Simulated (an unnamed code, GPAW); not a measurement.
## Muon sites in BaMgF4: cost of one run

unnamed code; DFT, PBE, plane-wave PAW, PAW set soft_1, no spin, scalar-relativistic. The cell holds 13 atoms.

File input.yaml:

```yaml
crystal:
  lattice:
    - [-4.12743, 0.0, 0.0]
    - [0.0, 0.0, 5.82028]
    - [-2.063715, 7.257275, 0.0]
  atoms:
    - { symbol: Ba, position: [0.851661, 0.0342, 0.296678] }
    - { symbol: Ba, position: [0.148339, 0.5342, 0.703322] }
[... 3 atom lines left out ...]
    - { symbol: F, position: [0.0789, 0.9908, 0.8422] }
[... 2 atom lines left out ...]
    - { symbol: F, position: [0.3347, 0.765, 0.3306] }
[... 2 atom lines left out ...]
    - { symbol: F, position: [0.6955, 0.8045, 0.609] }
    - { symbol: H, position: [0.15249, -0.00344, 0.54958] }
total_charge: 1
kpoints:
  mp_grid: { grid: [3, 2, 2] }
scf:
  lower_state_search: "off"
  occupations: { method: fermi_dirac, width: 0.02 }
hamiltonian:
  xc: pbe
  pseudopotentials: { kind: paw, paw: { folder: soft_1 } }
output:
  forces: true
# [... lines on directions and stored grids left out ...]
relax:
  f_tol: 0.03
  max_steps: 35
```

Run with:

```sh
$ dft run input.yaml --threads 4 --pin off --max-ram 8192MiB --backend cpu --events-out ev --progress --plain --runs-dir out
```

The cutoff in use is 420 eV. For reference, a run of the same kind (13 atoms, 8 k-points, 62 bands, 3,369 plane waves and two spins; 34 SCF cycles) took 40 s and 0.63 GiB on the same hardware.

**Question.** How long does this run take on 4 threads of Arm Neoverse N1, shared host, and how much memory does it need?

A cutoff of 420 eV is a sphere of radius 10.5 Å⁻¹, so a cell of 174 Å³ holds about V·G³/6π² = 3,407 plane waves. At two electrons a band, the 96 electrons need 48 bands, and 13 more are carried. Symmetry cuts the 3×2×2 mesh from 12 to 8 points. The run has 8 k-points, 61 bands and 3,369 plane waves. Taking the work of a cycle as k-points × spins × bands × plane waves, that is 0.49 times the reference, or 20 s at the reference's 34 cycles. The run needed 101 SCF cycles over 15 ionic steps, which makes it about 59 s. One copy of the wavefunctions takes 0.024 GiB at 16 bytes a coefficient, against 0.05 GiB in the reference; grids, projectors and work arrays come on top. Measured: about 64 s, with a peak of 0.57 GiB. The estimate holds within 25 %.

[Logs are printed without paths, hosts, clocks, repeated set-up lines and the standing remarks that a program may print on its own settings, such as how far it seeks lower states.]

[Hosts, paths, dates, database ids (printed as entryN), source tags and the programs' standing remarks are cut or masked in the printed files.]
